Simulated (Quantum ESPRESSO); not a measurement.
# TlBr (Pm-3m): phonons by level of theory, part 2 of 4

How much do the vibrations of TlBr (Pm-3m) move from one level of theory to another?

Quantum ESPRESSO 7.5; DFT LDA, scalar-relativistic, plane waves, PseudoDojo norm-conserving pseudopotentials.

So far. Step 2 (A probe with smearing): A gap of 1.7 eV opens on this mesh, so the crystal is taken as an insulator; the start stands at -2.6 GPa. Step 4 (Self-consistent run for the response): The cell stands at -0.016 GPa, close enough for phonons.

In doubt: a PseudoDojo file used here is known to give poor structures and forces (step 8), so the values of those runs are not to be relied on.

### Step 5. Zone-centre response

At q = 0 one unit cell holds all displacements; symmetry groups them into irreducible representations that are solved one by one. The response to a field gives ε∞ and the Born charges, which polar modes need.

ph.in

```
phonons
 &inputph
    prefix='x',
    outdir='./tmp',
    fildyn='g.dyn',
    tr2_ph=1.0d-18,
    epsil=.true.,
 /
0.000000000000 0.000000000000 0.000000000000
```

Run with:

```bash
OMP_NUM_THREADS=1 mpirun -n 4 ph.x -nk 4 -in ph.in > ph.out
```

Log:

```text
[banners, grids, parts of the stress and lines that vanish by symmetry left out]
[banner, memory and clock lines left out]
Program PHONON v.7.5

     ./tmp/x.save/

     IMPORTANT: XC functional enforced from input :
     Exchange-correlation= PW
                           (   1   4   0   0   0   0   0)
     Any further DFT definition will be discarded
     Please, verify this is what you really want

     G-vector sticks info

     Reading collected, re-writing distributed wavefunctions in ./tmp/

     Number and degeneracy of irreps per q-point
       N         xq(1)         xq(2)         xq(3)   N irreps
       1   0.000000000   0.000000000   0.000000000       2
        3   3

     Calculation of q =    0.0000000   0.0000000   0.0000000

     phonons

     bravais-lattice index     =            0
     lattice parameter (alat)  =       7.2539  a.u.
     unit-cell volume          =     381.6909 (a.u.)^3
     number of atoms/cell      =            2
     number of atomic types    =            2
     kinetic-energy cut-off    =      62.0000  Ry
     charge density cut-off    =     248.0000  Ry
     convergence threshold     =      1.0E-18
     beta                      =       0.7000
     number of iterations used =            4
     Exchange-correlation= PW
                           (   1   4   0   0   0   0   0)

     celldm(1)=    7.25388  celldm(2)=    0.00000  celldm(3)=    0.00000
     celldm(4)=    0.00000  celldm(5)=    0.00000  celldm(6)=    0.00000

     crystal axes: (cart. coord. in units of alat)
               a(1) = (  1.0000  0.0000  0.0000 )
               a(2) = (  0.0000  1.0000  0.0000 )
               a(3) = (  0.0000  0.0000  1.0000 )

     reciprocal axes: (cart. coord. in units 2 pi/alat)
               b(1) = (  1.0000  0.0000  0.0000 )
               b(2) = (  0.0000  1.0000  0.0000 )
               b(3) = (  0.0000  0.0000  1.0000 )

     Atoms inside the unit cell:

     Cartesian axes

     site n.  atom      mass           positions (alat units)
        1  Tl    204.3800   tau(    1) = (    0.00000    0.00000    0.00000  )
        2  Br     79.9040   tau(    2) = (    0.50000    0.50000    0.50000  )

     Computing dynamical matrix for
                    q = (   0.0000000   0.0000000   0.0000000 )

     49 Sym.Ops. (with q -> -q+G )

     G cutoff =  330.5469  (  25269 G-vectors)     FFT grid: ( 40, 40, 40)
     number of k points=    20
                       cart. coord. in units 2pi/alat
        k(    1) = (   0.0000000   0.0000000   0.0000000), wk =   0.0092593
        k(    2) = (   0.0000000   0.0000000   0.1666667), wk =   0.0555556
        k(    3) = (   0.0000000   0.0000000   0.3333333), wk =   0.0555556
        [... further k-points left out ...]

     PseudoPot. # 1 for Tl read from file:
     ./pseudo/Tl.upf
     Pseudo is Norm-conserving + core correction, Zval = 13.0
     Using radial grid of 1936 points,  6 beta functions with:
                l(1) =   0
                l(2) =   0
                l(3) =   1
                l(4) =   1
                l(5) =   2
                l(6) =   2

     PseudoPot. # 2 for Br read from file:
     ./pseudo/Br.upf
     Pseudo is Norm-conserving + core correction, Zval =  7.0
     Using radial grid of 1084 points,  6 beta functions with:
                l(1) =   0
                l(2) =   0
                l(3) =   1
                l(4) =   1
                l(5) =   2
                l(6) =   2

     Mode symmetry, O_h (m-3m)  point group:

     Electric field:
     Dielectric constant
     Born effective charges as d Force / d E

     Atomic displacements:
     There are    2 irreducible representations

     Representation     1      3 modes -  To be done

     Representation     2      3 modes -  To be done

     Alpha used in Ewald sum =   2.4000

     Electric Fields Calculation

      iter #   1   av.it.:   7.3
      thresh= 1.000E-02 alpha_mix =  0.700 |ddv_scf|^2 =  4.318E-07

      iter #   2   av.it.:  13.0
      thresh= 6.571E-05 alpha_mix =  0.700 |ddv_scf|^2 =  3.266E-07

      iter #   3   av.it.:  12.2
      thresh= 5.715E-05 alpha_mix =  0.700 |ddv_scf|^2 =  3.490E-09

      iter #   4   av.it.:  12.1
      thresh= 5.908E-06 alpha_mix =  0.700 |ddv_scf|^2 =  4.261E-11

      iter #   5   av.it.:  12.2
      thresh= 6.527E-07 alpha_mix =  0.700 |ddv_scf|^2 =  4.608E-13

      iter #   6   av.it.:  12.2
      thresh= 6.788E-08 alpha_mix =  0.700 |ddv_scf|^2 =  2.725E-15

      iter #   7   av.it.:  12.6
      thresh= 5.220E-09 alpha_mix =  0.700 |ddv_scf|^2 =  5.795E-17

      iter #   8   av.it.:  12.7
      thresh= 7.612E-10 alpha_mix =  0.700 |ddv_scf|^2 =  6.340E-20

     End of electric fields calculation

          Dielectric constant in cartesian axis

          (       7.764212132       0.000000000       0.000000000 )
          (       0.000000000       7.764212132       0.000000000 )
          (       0.000000000       0.000000000       7.764212132 )

          Effective charges (d Force / dE) in cartesian axis without acoustic sum rule applied (asr)

           atom    1  Tl    Mean Z*:        2.18682
      Ex  (        2.18682        0.00000        0.00000 )
      Ey  (        0.00000        2.18682        0.00000 )
      Ez  (        0.00000        0.00000        2.18682 )
           atom    2  Br    Mean Z*:       -2.23149
      Ex  (       -2.23149        0.00000        0.00000 )
      Ey  (        0.00000       -2.23149        0.00000 )
      Ez  (        0.00000        0.00000       -2.23149 )

          Effective charges Sum: Mean:       -0.04467
             -0.04467        0.00000        0.00000
              0.00000       -0.04467        0.00000
              0.00000        0.00000       -0.04467

          Effective charges (d Force / dE) in cartesian axis with asr applied:
           atom    1  Tl    Mean Z*:        2.20916
      E*x (        2.20916        0.00000        0.00000 )
      E*y (        0.00000        2.20916        0.00000 )
      E*z (        0.00000        0.00000        2.20916 )
           atom    2  Br    Mean Z*:       -2.20916
      E*x (       -2.20916        0.00000        0.00000 )
      E*y (        0.00000       -2.20916        0.00000 )
      E*z (        0.00000        0.00000       -2.20916 )

     Representation #   1 modes #   1   2   3

     Self-consistent Calculation

      iter #   1   av.it.:   6.3
      thresh= 1.000E-02 alpha_mix =  0.700 |ddv_scf|^2 =  2.414E-07

      iter #   2   av.it.:  12.4
      thresh= 4.913E-05 alpha_mix =  0.700 |ddv_scf|^2 =  7.783E-08

      iter #   3   av.it.:  12.6
      thresh= 2.790E-05 alpha_mix =  0.700 |ddv_scf|^2 =  3.870E-09

      iter #   4   av.it.:  12.6
      thresh= 6.221E-06 alpha_mix =  0.700 |ddv_scf|^2 =  4.682E-11

      iter #   5   av.it.:  12.6
      thresh= 6.843E-07 alpha_mix =  0.700 |ddv_scf|^2 =  1.069E-12

      iter #   6   av.it.:  12.3
      thresh= 1.034E-07 alpha_mix =  0.700 |ddv_scf|^2 =  1.238E-15

[...]
End of self-consistent calculation

     Convergence has been achieved

     Representation #   2 modes #   4   5   6

     Self-consistent Calculation

[...]
iter #   2   av.it.:  12.9
      thresh= 1.693E-04 alpha_mix =  0.700 |ddv_scf|^2 =  2.528E-06

      iter #   3   av.it.:  12.2
      thresh= 1.590E-04 alpha_mix =  0.700 |ddv_scf|^2 =  7.066E-10

      iter #   4   av.it.:  12.3
      thresh= 2.658E-06 alpha_mix =  0.700 |ddv_scf|^2 =  3.967E-11

      iter #   5   av.it.:  12.8
      thresh= 6.298E-07 alpha_mix =  0.700 |ddv_scf|^2 =  2.857E-12

      iter #   6   av.it.:  12.4
      thresh= 1.690E-07 alpha_mix =  0.700 |ddv_scf|^2 =  8.389E-15

      iter #   7   av.it.:  12.6
      thresh= 9.159E-09 alpha_mix =  0.700 |ddv_scf|^2 =  1.876E-16

      iter #   8   av.it.:  12.4
      thresh= 1.370E-09 alpha_mix =  0.700 |ddv_scf|^2 =  5.371E-19

     End of self-consistent calculation

     Convergence has been achieved

     Number of q in the star =    1
     List of q in the star:
          1   0.000000000   0.000000000   0.000000000

          Dielectric constant in cartesian axis

          (       7.764212132       0.000000000       0.000000000 )
          (       0.000000000       7.764212132       0.000000000 )
          (       0.000000000       0.000000000       7.764212132 )

          Effective charges (d Force / dE) in cartesian axis without acoustic sum rule applied (asr)

           atom    1  Tl    Mean Z*:        2.18682
      Ex  (        2.18682        0.00000        0.00000 )
      Ey  (        0.00000        2.18682        0.00000 )
      Ez  (        0.00000        0.00000        2.18682 )
           atom    2  Br    Mean Z*:       -2.23149
      Ex  (       -2.23149        0.00000        0.00000 )
      Ey  (        0.00000       -2.23149        0.00000 )
      Ez  (        0.00000        0.00000       -2.23149 )

          Effective charges Sum: Mean:       -0.04467
             -0.04467        0.00000        0.00000
              0.00000       -0.04467        0.00000
              0.00000        0.00000       -0.04467

          Effective charges (d Force / dE) in cartesian axis with asr applied:
           atom    1  Tl    Mean Z*:        2.20916
      E*x (        2.20916        0.00000        0.00000 )
      E*y (        0.00000        2.20916        0.00000 )
      E*z (        0.00000        0.00000        2.20916 )
           atom    2  Br    Mean Z*:       -2.20916
      E*x (       -2.20916        0.00000        0.00000 )
      E*y (        0.00000       -2.20916        0.00000 )
      E*z (        0.00000        0.00000       -2.20916 )

     Diagonalizing the dynamical matrix

     q = (    0.000000000   0.000000000   0.000000000 )

 **************************************************************************
     freq (    1) =      -0.043288 [THz] =      -1.443934 [cm-1]
     freq (    2) =      -0.043288 [THz] =      -1.443934 [cm-1]
     freq (    3) =      -0.043288 [THz] =      -1.443934 [cm-1]
     freq (    4) =       1.413856 [THz] =      47.161171 [cm-1]
     freq (    5) =       1.413856 [THz] =      47.161171 [cm-1]
     freq (    6) =       1.413856 [THz] =      47.161171 [cm-1]
 **************************************************************************

     Mode symmetry, O_h (m-3m)  point group:

     freq (   1-   3) =         -1.4  [cm-1]   --> T_1u G_15  G_4- I
     freq (   4-   6) =         47.2  [cm-1]   --> T_1u G_15  G_4- I
```

Wall time 81 s (4 MPI ranks of Intel Xeon at 2.70GHz, shared host); 5.4 min of CPU time.

Numbers from this step:

```
miss of the charge sum rule                                       : 0.04467 e
largest acoustic frequency at the zone centre before the sum rule : -1.44 cm⁻¹
highest optical zone-centre mode (no LO-TO term)                  : 47.16 cm⁻¹
lowest optical zone-centre mode                                   : 47.16 cm⁻¹
mean high-frequency dielectric constant                           : 7.764
largest Born charge in size (third of the trace)                  : 2.232 e
```

Born charge (rows field, columns displacement), before the sum rule (e), principal values of the symmetric part by kind of site:

| atom | atoms with these values | low | middle | high | mean |
| --- | --- | --- | --- | --- | --- |
| Tl1 | 1 | 2.19 | 2.19 | 2.19 | 2.19 |
| Br2 | 1 | -2.23 | -2.23 | -2.23 | -2.23 |

In full for Tl1:

```
2.19 0.00 0.00
0.00 2.19 0.00
0.00 0.00 2.19
```

High-frequency dielectric tensor:

```
7.76 0.00 0.00
0.00 7.76 0.00
0.00 0.00 7.76
```

The acoustic modes at Γ come out as far as 1.4 cm⁻¹ from zero, where they should vanish, a small numerical error; the Born charges miss their sum rule by 0.045 e, which is fair.

### Step 6. Modes with the sum rule

A rigid shift of the crystal must cost nothing, but grids and finite bases break this; the acoustic sum rule is imposed before the matrix is diagonalised again. With Born charges the intensities follow, and the static dielectric tensor.

dynmat.in

```
 &input
    fildyn='g.dyn',
    asr='simple',
    fileig='dynmat.eig',
    lperm=.true.,
 /
```

Run with:

```bash
dynmat.x -in dynmat.in > dynmat.out
```

Log:

```text
[banner, memory and clock lines left out]
Program DYNMAT v.7.5

     Reading Dynamical Matrix from file g.dyn
     ...Force constants read
     ...epsilon and Z* read
     A direction for q was not specified:TO-LO splitting will be absent

     Polarizability (A^3 units)
     multiply by 0.307244 for Clausius-Mossotti correction
        30.445460    0.000000    0.000000
         0.000000   30.445460    0.000000
         0.000000    0.000000   30.445460

     IR activities are in (D/A)^2/amu units

# mode   [cm-1]    [THz]      IR
    1     -0.00   -0.0000    0.0000
    2     -0.00   -0.0000    0.0000
    3      0.00    0.0000    0.0000
    4     47.17    1.4142    1.9601
    5     47.17    1.4142    1.9601
    6     47.17    1.4142    1.9601

Electronic dielectric permittivity tensor (relative, adimensional)
         7.764212    0.000000    0.000000
         0.000000    7.764212    0.000000
         0.000000    0.000000    7.764212

 ... with zone-center polar mode contributions
        40.978632    0.000000   -0.000000
         0.000000   40.978632   -0.000000
        -0.000000   -0.000000   40.978632
```

Wall time 0.73 s (1 thread).

This step gave:

- highest optical zone-centre mode (no LO-TO term): 47.17 cm⁻¹
- lowest optical zone-centre mode: 47.17 cm⁻¹
- mean static dielectric constant: 40.98

Unit eigenvectors of the mass-weighted matrix after the sum rule; no LO-TO term. Modes at Γ, with each element's share of the kinetic energy:

| mode | frequency (cm⁻¹) | symmetry | Tl % | Br % |
| --- | --- | --- | --- | --- |
| 1 | 0.0 | acoustic | 72 | 28 |
| 2 | 0.0 | acoustic | 72 | 28 |
| 3 | 0.0 | acoustic | 72 | 28 |
| 4 | 47.2 | T1u | 28 | 72 |
| 5 | 47.2 | T1u | 28 | 72 |
| 6 | 47.2 | T1u | 28 | 72 |

Displacements in mode 6 (47.2 cm⁻¹), the largest set to 1:
```
Tl1  0.00  0.00 -0.39
Br2  0.00  0.00  1.00
```

Degenerate modes summed, no LO-TO term. Lines of the infrared spectrum (strongest = 100):

| position (cm⁻¹) | lines merged | label | IR intensity, relative |
| --- | --- | --- | --- |
| 47 | 3 | T1u | 100 |

Static dielectric tensor (ions relaxed, fixed cell):

```
40.98  0.00  0.00
 0.00 40.98  0.00
 0.00  0.00 40.98
```

The rule moves no optical mode by more than 0.1 cm⁻¹.

### Step 7. The LO-TO splitting (1 0 0)

A longitudinal polar mode sets up a macroscopic field that stiffens it; the term hangs on the direction from which q goes to zero.

dynmat.in

```
 &input
    fildyn='g.dyn',
    asr='simple',
    fileig='dynmat.eig',
    q(1)=1.0,
    q(2)=0.0,
    q(3)=0.0,
 /
```

Run with:

```bash
dynmat.x -in dynmat.in > dynmat.out
```

Log:

```text
[banner, memory and clock lines left out]
Program DYNMAT v.7.5

     Reading Dynamical Matrix from file g.dyn
     ...Force constants read
     ...epsilon and Z* read

     Polarizability (A^3 units)
     multiply by 0.307244 for Clausius-Mossotti correction
        30.445460    0.000000    0.000000
         0.000000   30.445460    0.000000
         0.000000    0.000000   30.445460

     IR activities are in (D/A)^2/amu units

# mode   [cm-1]    [THz]      IR
    1     -0.00   -0.0000    0.0000
    2     -0.00   -0.0000    0.0000
    3     -0.00   -0.0000    0.0000
    4     47.17    1.4142    1.9601
    5     47.17    1.4142    1.9601
    6    108.37    3.2489    1.9601
```

Run time: 0.73 s. Hardware: 1 thread.

Read from the output:

| Item | Value |
| --- | --- |
| highest mode moved by the LO-TO term | 108.4 cm⁻¹ |

Zone-centre frequencies as printed; negative means imaginary. Modes:

| mode | frequency (cm⁻¹) |
| --- | --- |
| 1 | 0 |
| 2 | 0 |
| 3 | 0 |
| 4 | 47.17 |
| 5 | 47.17 |
| 6 | 108.4 |

The field moves one mode, from 47 to 108 cm⁻¹; the others stay.

### Step 8. Relaxation, PBE, PseudoDojo NC

Each level has its own equilibrium cell, and frequencies belong to that cell.

The potential files change with the level, under the same file names as before.

This step: DFT PBE, scalar-relativistic, plane waves, PseudoDojo norm-conserving pseudopotentials (Quantum ESPRESSO 7.5).

relax.in

```
 &control
    calculation='vc-relax',
    prefix='x',
    outdir='./tmp',
    pseudo_dir='./pseudo',
    tprnfor=.true.,
    tstress=.true.,
    forc_conv_thr=2.0d-05,
    etot_conv_thr=1.0d-07,
    nstep=40,
 /
 &system
    ibrav=0,
    nat=2,
    ntyp=2,
    ecutwfc=72,
    occupations='fixed',
    nbnd=12,
 /
 &electrons
    conv_thr=1.0d-11,
    mixing_beta=0.7,
    electron_maxstep=100,
 /
 &ions
 /
 &cell
    press_conv_thr=0.2,
 /
ATOMIC_SPECIES
 Tl    204.3800  Tl.upf
 Br     79.9040  Br.upf
CELL_PARAMETERS angstrom
     3.838590001    0.000000000    0.000000000
     0.000000000    3.838590001    0.000000000
     0.000000000    0.000000000    3.838590001
ATOMIC_POSITIONS crystal
 Tl     0.000000000   0.000000000   0.000000000
 Br     0.500000000   0.500000000   0.500000000
K_POINTS automatic
 6 6 6 0 0 0
```

Run with:

```bash
OMP_NUM_THREADS=1 mpirun -n 4 pw.x -nk 4 -in relax.in > relax.out
```

Log:

```text
[banners, grids, parts of the stress and lines that vanish by symmetry left out]
[banner, memory and clock lines left out]
Program PWSCF v.7.5

[...]
kinetic-energy cutoff     =      72.0000  Ry
     charge density cutoff     =     288.0000  Ry
     scf convergence threshold =      1.0E-11
[...]
energy convergence thresh.=      1.0E-07
     force convergence thresh. =      2.0E-05
     press convergence thresh. =      2.0E-01
     Exchange-correlation= PBE
                           (   1   4   3   4   0   0   0)
[...]
48 Sym. Ops., with inversion, found
[...]
number of k points=    20
[...]
End of self-consistent calculation
[...]
highest occupied, lowest unoccupied level (ev):     6.9371    8.4802
!    total energy              =    -153.19468383 Ry
[...]
convergence has been achieved in  10 iterations
[...]
kinetic-energy cutoff     =      72.0000  Ry
     charge density cutoff     =     288.0000  Ry
     scf convergence threshold =      1.0E-13
[...]
press convergence thresh. =      2.0E-01
     Exchange-correlation= PBE
                           (   1   4   3   4   0   0   0)
[...]
48 Sym. Ops., with inversion, found
[...]
number of k points=    20
[...]
c_bands:  1 eigenvalues not converged
[...]
End of self-consistent calculation
[...]
highest occupied, lowest unoccupied level (ev):     4.6258    6.6228
!    total energy              =    -153.20399709 Ry
[...]
convergence has been achieved in  12 iterations
[...]
atom    1 type  1   force =     0.00000000    0.00000000    0.00000000
     atom    2 type  2   force =     0.00000000    0.00000000    0.00000000
     Total force =     0.000000     Total SCF correction =     0.000000
[...]
total   stress  (Ry/bohr**3)                   (kbar)     P=        0.04
[...]
XML data file, charge density, pseudopotentials, collected wavefunctions
```

It took 39 s on 4 MPI ranks.

The steps of the relaxation:

| step | energy less that of the first step (eV) | largest force (eV/Å) | pressure (GPa) | volume (Å³) |
| --- | --- | --- | --- | --- |
| 1 | 0.0000 | 0.0000 | 4.83 | 56.56 |
| 2 | -0.0379 | 0.0000 | 3.85 | 57.97 |
| 3 | -0.0709 | 0.0000 | 2.89 | 59.54 |
| 4 | -0.1048 | 0.0000 | 1.66 | 61.95 |
| 5 | -0.1258 | 0.0000 | 0.28 | 65.56 |
| 6 | -0.1265 | 0.0000 | 0.04 | 66.33 |
| 7 | -0.1265 | 0.0000 | 0.00 | 66.45 |
| 8 | -0.1265 | 0.0000 | 0.00 | 66.45 |
| 9 | -0.1267 | 0.0000 | 0.00 | 66.45 |

| conventional cell, symmetrised | before | after | change |
| --- | --- | --- | --- |
| a (Å) | 3.839 | 4.050 | +5.5 % |
| b (Å) | 3.839 | 4.050 | +5.5 % |
| c (Å) | 3.839 | 4.050 | +5.5 % |
| volume (Å³/atom) | 28.28 | 33.22 | +17.5 % |

The relaxed structure:

```cif
data_structure
_symmetry_space_group_name_H-M 'P 1'
_symmetry_Int_Tables_number 1
_cell_length_a 4.0504
_cell_length_b 4.0504
_cell_length_c 4.0504
_cell_angle_alpha 90.000
_cell_angle_beta 90.000
_cell_angle_gamma 90.000
_cell_volume 66.45
loop_
_atom_site_label
_atom_site_type_symbol
_atom_site_fract_x
_atom_site_fract_y
_atom_site_fract_z
_atom_site_occupancy
Tl1 Tl 0.00000 0.00000 0.00000 1
Br2 Br 0.50000 0.50000 0.50000 1
```

This step gave:

| Item | Value |
| --- | --- |
| volume per atom | 33.22 Å³ |
| pressure | 0.004 GPa |
| gap on the k-mesh | 1.997 eV |

The volume changes by +17.5 % from the cell with which this run began.

(Continued in part 3 of 4.)

[Host names and launcher messages were left out of these logs when they were recorded.]

[Logs are printed without paths, hosts, clocks, repeated set-up lines and the standing remarks that a program may print on its own settings, such as how far it seeks lower states.]

[Hosts, paths, dates, database ids (printed as entryN), source tags and the programs' standing remarks are cut or masked in the printed files.]
